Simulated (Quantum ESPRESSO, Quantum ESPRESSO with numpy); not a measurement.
**AgCl (Chlorargyrite): polar coupling, polarons and model mobilities**

Wanted: Fröhlich constants, polaron energies and a first estimate of mobilities in AgCl (Chlorargyrite).

Calculated with Quantum ESPRESSO 7.5; DFT LDA, scalar-relativistic, plane waves, PseudoDojo norm-conserving pseudopotentials.

Most raw output is cut from this account.

The database entry behind the starting cell differs from later determinations by our own check (an axis about 1.4 % short against later determinations), so it need not match the best structure at ambient conditions.

## Step 1: Set-up

The structure is cubic, space group Fm-3m (No. 225). Conventional cell: a = 5.470 Å, b = 5.470 Å, c = 5.470 Å, α = 90.00°, β = 90.00°, γ = 90.00°. Nearest to Ag lie 6 Cl at 2.73 Å. Cl has 6 Ag at 2.73 Å nearest. Farther neighbours and most contacts between anions are not listed.

## Step 2: Ground state

The self-consistent density of the unstrained cell, on which its band runs build.

Contents of scf.in:

```
&CONTROL
  calculation = 'scf'
  prefix      = 'x'
  outdir      = './tmp'
  pseudo_dir  = './pseudo'
  tprnfor     = .true.
  tstress     = .true.
/
&SYSTEM
  ibrav       = 0
  nat         = 2
  ntyp        = 2
  ecutwfc     = 86.0
  occupations = 'fixed'
  nbnd        = 15
/
&ELECTRONS
  conv_thr         = 1.0d-12
  mixing_beta      = 0.7
  electron_maxstep = 100
/
ATOMIC_SPECIES
 Ag    107.8682  Ag.upf
 Cl     35.4500  Cl.upf
CELL_PARAMETERS angstrom
     0.000000000    2.735000000    2.735000000
     2.735000000    0.000000000    2.735000000
     2.735000000    2.735000000    0.000000000
ATOMIC_POSITIONS crystal
 Ag     0.000000000   0.000000000   0.000000000
 Cl     0.500000000   0.500000000   0.500000000
K_POINTS automatic
 8 8 8 0 0 0
```

Started as:

```sh
> OMP_NUM_THREADS=1 mpirun -n 8 pw.x -nk 8 -in scf.in > scf.out
```

Elapsed: 5 s, on 8 MPI ranks of Arm Neoverse V2, shared host; peak memory 0.08 GiB; 38 s of CPU time.

This step gave:

```yaml
free_energy: -4664.3528 eV
energy_per_atom: -2332.1764 eV
volume_per_atom: 20.46 Å³
pressure: -3.786 GPa
gap_on_the_ground_state_mesh: 0.6127 eV
```

At this level the gap is 0.61 eV on the k-mesh of the self-consistent run, which can miss the band edges.

## Step 3: Effective masses

The curvature is taken from levels at small steps around each extremum, in 13 directions and at two step lengths.

Contents of bands.in:

```
&CONTROL
  verbosity = 'high'
  calculation = 'bands'
  prefix      = 'x'
  outdir      = './tmp'
  pseudo_dir  = './pseudo'
/
&SYSTEM
  nbnd = 21
  ibrav       = 0
  nat         = 2
  ntyp        = 2
  ecutwfc     = 86.0
  occupations = 'fixed'
/
&ELECTRONS
  diago_full_acc = .true.
  diago_thr_init = 1.0d-9
  conv_thr         = 1.0d-12
  mixing_beta      = 0.7
  electron_maxstep = 100
/
ATOMIC_SPECIES
 Ag    107.8682  Ag.upf
 Cl     35.4500  Cl.upf
CELL_PARAMETERS angstrom
     0.000000000    2.735000000    2.735000000
     2.735000000    0.000000000    2.735000000
     2.735000000    2.735000000    0.000000000
ATOMIC_POSITIONS crystal
 Ag     0.000000000   0.000000000   0.000000000
 Cl     0.500000000   0.500000000   0.500000000
K_POINTS crystal
 106
   0.000000000  0.000000000  0.000000000 1
   0.000000000  0.003482310  0.003482310 1
   0.003482310  0.000000000  0.003482310 1
   0.003482310  0.003482310  0.000000000 1
   0.002462365  0.002462365  0.004924730 1
  -0.002462365  0.002462365  0.000000000 1
   0.002462365  0.004924730  0.002462365 1
  -0.002462365  0.000000000  0.002462365 1
      [... 98 more points cut here ...]
```

Started as:

```sh
> OMP_NUM_THREADS=1 mpirun -n 8 pw.x -nk 8 -in bands.in > bands.out
```

The job ended after 10 s (8 MPI ranks; peak memory 0.08 GiB).

This step gave:

```
gap                             : 0.6126 eV
least direct gap at the extrema : 3.087 eV
```

Principal masses from central differences at 0.008 and 0.03 1/Å; none where several bands meet, where no mass tensor could be fitted or where the gap at the point is too small for a parabola; 0.04 and 0.08 1/Å away from Γ, extrapolated to zero step, since the plane-wave count jumps with k. Band extrema:

| band | point | k1 | k2 | k3 | valleys in the zone | degeneracy | E - E_VBM (eV) | direct gap there (eV) | m1 (m_e) | m2 (m_e) | m3 (m_e) | DOS mass of one valley (m_e) | conductivity mass (m_e) | non-parabolicity (1/eV) |
| --- | --- | --- | --- | --- | --- | --- | --- | --- | --- | --- | --- | --- | --- | --- |
| conduction | Γ | 0 | 0 | 0 | 1 | 1 | 0.6126 | 3.087 | 0.246 | 0.246 | 0.246 | 0.246 | 0.246 | - |
| valence | L | 0 | 0 | 0.5 | 4 | 2 | 0 | 3.841 | - | - | - | - | - | - |

The refined gap is 0.613 eV, within a few meV of the value on the ground-state mesh.

## Step 4: Deformation potentials

Levels of different cells share no zero. Differences between bands need none; single edges are taken against the potential at the nuclei and a deep semicore band.

This step: DFT LDA, scalar-relativistic, plane waves, PseudoDojo norm-conserving pseudopotentials (Quantum ESPRESSO with numpy post-processing).

Numbers from this step:

```yaml
bulk_modulus: 49.3 GPa
conduction_volume_potential: -3.5 eV, from the deepest semicore band
valence_volume_potential: -3.446 eV, from the deepest semicore band
c11: 61.4 GPa
c12: 43 GPa
c44: 7.1 GPa
effective_acoustic_potentials: 3.5 eV, electrons, as the scattering model takes them: the volume part, with a shear part where a uniaxial potential or b and d were obtained; below cubic symmetry the r.m.s. over the strain directions that were run, each counted once
volume_deformation_potential_of_the_gap: -0.054 eV, dE_gap/dlnV
pressure_coefficient_of_the_gap: 1.1 meV/GPa
```

Central differences at +-0.01; hydro per unit volume strain; trig: xy = yz = xz; mean over a degenerate set; potential at the nuclei: smooth potential under a Gaussian of 0.2 Å, mean over atoms; neither reference gives absolute potentials. Deformation, by row:

| strain | band | point | kx (Å⁻¹) | ky (Å⁻¹) | kz (Å⁻¹) | dE/d(strain), from the electrostatic potential at the nuclei (eV) | the same from the deepest semicore band (eV) | lowest branch less the mean (eV) | highest branch less the mean (eV) |
| --- | --- | --- | --- | --- | --- | --- | --- | --- | --- |
| hydro | conduction | Γ | 0 | 0 | 0 | -3.788 | -3.5 | - | - |
| hydro | valence | L | -0.574 | 0.574 | -0.574 | -3.734 | -3.446 | 0 | 0 |
| zz | conduction | Γ | 0 | 0 | 0 | -3.789 | -3.501 | - | - |
| zz | valence | L | -0.574 | 0.574 | -0.574 | -3.733 | -3.445 | -3.26 | 3.26 |
| trig | conduction | Γ | 0 | 0 | 0 | 0 | -0.001 | - | - |
| trig | valence | L | -0.574 | 0.574 | -0.574 | 0.8 | 0.799 | -2.215 | 2.215 |
| trig | valence | L | -0.574 | -0.574 | -0.574 | -2.383 | -2.384 | 0 | 0 |

One per cent more volume, by uniform scaling, moves the gap of 0.61 eV by -1 meV.

## Step 5: Zone-centre phonons and dielectric response

Polar scattering is set by the two dielectric constants and the longitudinal optical modes, which linear response at the zone centre gives.

This step: DFT LDA, scalar-relativistic, plane waves, PseudoDojo norm-conserving pseudopotentials (Quantum ESPRESSO 7.5).

Contents of ph.in:

```
phonons
&INPUTPH
  prefix = 'x'
  outdir = './tmp'
  fildyn = 'g.dyn'
  tr2_ph = 1.0d-16
  epsil  = .true.
/
0.000000000 0.000000000 0.000000000
```

scf.in is that of step 2.

Started as:

```sh
> OMP_NUM_THREADS=1 mpirun -n 8 ph.x -nk 8 -in ph.in > ph.out
```

It took 1.9 min on 8 MPI ranks; peak memory 0.33 GiB.

This step gave:

* Γ frequencies: -4.02, -4.02, -4.02, 98.69, 98.69, 98.69 cm⁻¹ (negative: imaginary), no sum rule, no LO-TO term
* Γ symmetry: T_1u G_15 G_4- I, T_1u G_15 G_4- I, T_1u G_15 G_4- I, T_1u G_15 G_4- I, T_1u G_15 G_4- I, T_1u G_15 G_4- I

ε∞:

```
5.64 0.00 0.00
0.00 5.64 0.00
0.00 0.00 5.64
```

Born charge (rows field, columns displacement), before the sum rule (e), principal values of the symmetric part by kind of site:

| atom | atoms with these values | low | middle | high | mean |
| --- | --- | --- | --- | --- | --- |
| Ag1 | 1 | 1.44 | 1.44 | 1.44 | 1.44 |
| Cl2 | 1 | -1.45 | -1.45 | -1.45 | -1.45 |

In full for Cl2:

```
-1.45  0.00  0.00
 0.00 -1.45  0.00
 0.00  0.00 -1.45
```

Normalised displacements of the dynamical-matrix file; no sum rule. Modes at Γ, with each element's share of the kinetic energy:

| mode | frequency (cm⁻¹) | symmetry | Ag % | Cl % |
| --- | --- | --- | --- | --- |
| 1 | -4.0 | T_1u G_15 G_4- I | 75 | 25 |
| 2 | -4.0 | T_1u G_15 G_4- I | 75 | 25 |
| 3 | -4.0 | T_1u G_15 G_4- I | 75 | 25 |
| 4 | 98.7 | T_1u G_15 G_4- I | 25 | 75 |
| 5 | 98.7 | T_1u G_15 G_4- I | 25 | 75 |
| 6 | 98.7 | T_1u G_15 G_4- I | 25 | 75 |

Displacements in mode 4 (98.7 cm⁻¹), the largest set to 1:
```
Ag1  0.05 -0.33  0.20
Cl2 -0.14  1.00 -0.61
```

The ε∞ is isotropic, 5.64. Mean Born charge (rows field, columns displacement), before the sum rule: Ag1 1.44, Cl2 -1.45 e.

## Step 6: Modes, infrared intensities and the static constant

The dynamical matrix is diagonalised with the sum rule, and the modes' dipoles give the ionic part of the static constant.

Contents of dynmat.in:

```
&INPUT
  fildyn = 'g.dyn'
  asr    = 'simple'
  fileig = 'dynmat.eig'
  lperm  = .true.
/
```

Started as:

```sh
> dynmat.x -in dynmat.in > dynmat.out
```

Wall time 0.52 s (1 thread); peak memory 0.33 GiB.

This step gave:

* frequencies: 0, 0, 0, 98.75, 98.75, 98.75 cm⁻¹

Unit eigenvectors of the mass-weighted matrix after the sum rule; no LO-TO term. The modes at Γ (shares of kinetic energy by element, %):

| mode | frequency (cm⁻¹) | symmetry | Ag % | Cl % |
| --- | --- | --- | --- | --- |
| 1 | 0.0 | T_1u G_15 G_4- I | 75 | 25 |
| 2 | 0.0 | T_1u G_15 G_4- I | 75 | 25 |
| 3 | 0.0 | T_1u G_15 G_4- I | 75 | 25 |
| 4 | 98.8 | T_1u G_15 G_4- I | 25 | 75 |
| 5 | 98.8 | T_1u G_15 G_4- I | 25 | 75 |
| 6 | 98.8 | T_1u G_15 G_4- I | 25 | 75 |

Each mode apart, no LO-TO term. Lines of the infrared spectrum (strongest = 100):

| position (cm⁻¹) | lines merged | label | IR intensity, relative |
| --- | --- | --- | --- |
| 99 | 3 | T_1u G_15 G_4- I | 100 |

ε₀ (ions relaxed, fixed cell):

```
15.31  0.00  0.00
 0.00 15.31  0.00
 0.00  0.00 15.31
```

The highest mode in this list at Γ, 98.8 cm⁻¹, is mostly motion of Cl (75 % of the kinetic energy). The strongest infrared line lies at 99 cm⁻¹ (T_1u G_15 G_4- I).

## Step 7: Zone-centre modes with the field of longitudinal waves

Contents of dynmat.in:

```
&INPUT
  fildyn = 'g.dyn'
  asr    = 'simple'
  fileig = 'dynmat.eig'
  q(1)   = 1.0
  q(2)   = 0.0
  q(3)   = 0.0
/
```

Started as:

```sh
> dynmat.x -in dynmat.in > dynmat.out
```

Elapsed: 0.51 s, on 1 thread; peak memory 0.33 GiB.

Numbers from this step:

| Quantity | Value |
| --- | --- |
| frequencies | 0, 0, 0, 98.75, 98.75, 162.7 cm⁻¹ |

## Step 8: Polaron and mobility models

The masses and dielectric data now enter closed formulas: Feynman's polaron for polar coupling, and, with the potentials and the stiffness, relaxation times for acoustic, polar and impurity scattering.

This step: DFT LDA, scalar-relativistic, plane waves, PseudoDojo norm-conserving pseudopotentials (Quantum ESPRESSO with numpy post-processing).

This step gave:

```yaml
electron_hydrogenic_level: 14.3 meV, effective-mass donor or acceptor, conductivity mass and static constant
electron_bohr_radius: 32.9 Å
hole_hydrogenic_level: 40.9 meV, effective-mass donor or acceptor, conductivity mass and static constant
hole_bohr_radius: 11.5 Å
wannier_exciton_binding: 77.9, 10.6 meV, with eps_inf and with eps_static
```

Parabolic valleys; elastic rates added, polar scattering with in-scattering (Rode's ladder). Electrons at 300 K, model:

| n = N_ionised (cm^-3) | mobility (cm²/Vs) | \|S\| (uV/K) | conductivity (S/cm) | power factor (uW/cm K²) |
| --- | --- | --- | --- | --- |
| 1.00e15 | 116 | 913 | 0.0186 | 0.0155 |
| 1.00e16 | 116 | 715 | 0.186 | 0.0949 |
| 1.00e17 | 114 | 519 | 1.82 | 0.491 |
| 1.00e18 | 109 | 330 | 17.4 | 1.9 |
| 1.00e19 | 117 | 155 | 188 | 4.5 |
| 1.00e20 | 158 | 43 | 2530 | 4.75 |

Isotropic Froehlich model, one effective LO mode; binding, v, w, mass and radius near 0 K, while the mobility takes v and w at 300 K. Polarons, by row:

| carrier | Froehlich alpha | alpha hw (meV) | Feynman binding energy (meV) | v | w | model mass v²/w² (band masses) | radius (Å) | Hellwarth mobility at 300 K (cm²/Vs) |
| --- | --- | --- | --- | --- | --- | --- | --- | --- |
| electron | 1.44 | 29.1 | 29.8 | 3.12 | 2.75 | 1.28 | 58.1 | 88.1 |
| hole | 3.5 | 70.6 | 74.8 | 3.5 | 2.41 | 2.11 | 14.6 | 8.57 |

300 K, model. Mobility, electron, mobility against carriers:

| carriers (cm^-3) | mobility, electron, mobility (cm²/Vs) |
| --- | --- |
| 1.0e15 | 116 |
| 1.0e16 | 116 |
| 1.0e17 | 114 |
| 1.0e18 | 109 |
| 1.0e19 | 117 |
| 1.0e20 | 158 |

Models at n = N_ionised = 1e16 cm^-3; no intervalley or optical deformation scattering. The electron mobility by temperature; values in cm²/Vs:

| temperature (K) | Hellwarth polaron | acoustic | polar optical | impurity | total |
| --- | --- | --- | --- | --- | --- |
| 100 | 283 | 51400 | 736 | 29400 | 666 |
| 150 | 159 | 28000 | 286 | 46800 | 275 |
| 200 | 119 | 18200 | 181 | 65800 | 177 |
| 300 | 88.1 | 9920 | 118 | 1.1e5 | 116 |
| 400 | 74 | 6440 | 95.7 | 1.5e5 | 93.7 |
| 500 | 65.5 | 4610 | 83.7 | 2.0e5 | 81.6 |
| 700 | 55.3 | 2780 | 69.9 | 3.1e5 | 67.5 |

Models at n = N_ionised = 1e16 cm^-3; no intervalley or optical deformation scattering. The hole mobility, Hellwarth polaron by temperature:

| temperature (K) | hole mobility, Hellwarth polaron (cm²/Vs) |
| --- | --- |
| 100 | 23.6 |
| 150 | 13.8 |
| 200 | 10.8 |
| 300 | 8.57 |
| 400 | 7.58 |
| 500 | 6.96 |
| 700 | 6.18 |

Formulas: α = (e²/4πε₀ħ)(1/ε∞ − 1/ε₀)√(m/2ħω) with the density-of-states mass of one valley; Feynman's variational v and w at temperature (Ōsaka), with Hellwarth's mobility on the conductivity mass; acoustic rate ∝ D² kT g(E)/C; Brooks–Herring impurities; elastic rates added at each energy, and the polar term solved with its in-scattering on Rode's ladder of energies E ± ħω; hydrogenic level 13.6 eV · m/ε₀² on the conductivity mass. The relaxation-time rows were computed again from the same inputs, since a first pass had left out the in-scattering and read low.

The models took:

| Property | Result |
| --- | --- |
| masses from | DFT LDA, scalar-relativistic, plane waves, PseudoDojo norm-conserving pseudopotentials  |
| coupling from | DFT LDA, scalar-relativistic, plane waves, PseudoDojo norm-conserving pseudopotentials  |
| ε∞ | 5.644  |
| ε static | 15.31  |
| LO energy | 20.17 meV, effective (Hellwarth-Biaggio B) |
| longitudinal modulus | 59.7 GPa |
| potential reference | deepest semicore band  |
| electron DOS mass | 0.246 m_e, one valley and band |
| electron conductivity mass | 0.246 m_e |
| electron valleys or bands | 1  |
| electron deformation potential | 3.5 eV (0.5 at least) |
| hole DOS mass | 1.45 m_e, one valley and band |
| hole conductivity mass | 0.704 m_e |
| hole valleys or bands | 8  |

## Step 9: What came out

| Quantity | Value |
| --- | --- |
| electron polaron | α = 1.44, binding 29.8 meV, Hellwarth mobility (polar modes) 88.1 cm²/Vs at 300 K |
| hole polaron | α = 3.5, binding 74.8 meV, Hellwarth mobility (polar modes) 8.57 cm²/Vs at 300 K |
| electron mobility, model, 300 K, 1e17 cm⁻³ | 114 cm²/Vs |
| electron hydrogenic level | 14.3 meV, effective-mass donor or acceptor, conductivity mass and static constant |
| electron bohr radius | 32.9 Å |
| hole hydrogenic level | 40.9 meV, effective-mass donor or acceptor, conductivity mass and static constant |
| hole bohr radius | 11.5 Å |
| Wannier exciton binding | 77.9, 10.6 meV, with eps_inf and with eps_static |

What this shows: The relaxation-time mobilities include in-scattering, computed again from the inputs after a first pass without it. Both carriers couple with intermediate strength, and form large polarons of raised mass. No relaxation-time mobility is given for the hole: its polar coupling is too strong for a scattering picture. The continuum model cannot tell whether a carrier traps itself on a few atoms, as holes do in many halides and oxides. Two models stand side by side: the polaron model dresses the carrier and counts polar modes alone, while the relaxation-time model keeps the bare mass and adds acoustic and impurity scattering, so their mobilities need not agree. Hellwarth's formula also reads low where kT is well under the phonon energy, by about 3kT/2ħω. For electrons at 300 K and 1e16 cm⁻³ the polar optical scattering limits the model's mobility. These are closed-form models on parabolic, isotropic bands, good for trends. They leave out intervalley, optical deformation and piezoelectric scattering, so where polar coupling is weak the mobilities can be several times too high, for holes up to ten times. Semilocal functionals usually give gaps that are too small, and light masses that are too light along with them. Spin–orbit coupling is left out, which can shift and split bands of the heavier elements.

[Launcher and loader lines and one remark on files are left out of these logs.]

[Logs are printed without paths, hosts, clocks, repeated set-up lines and the standing remarks that a program may print on its own settings, such as how far it seeks lower states.]

[Hosts, paths, dates, database ids (printed as entryN), source tags and the programs' standing remarks are cut or masked in the printed files.]
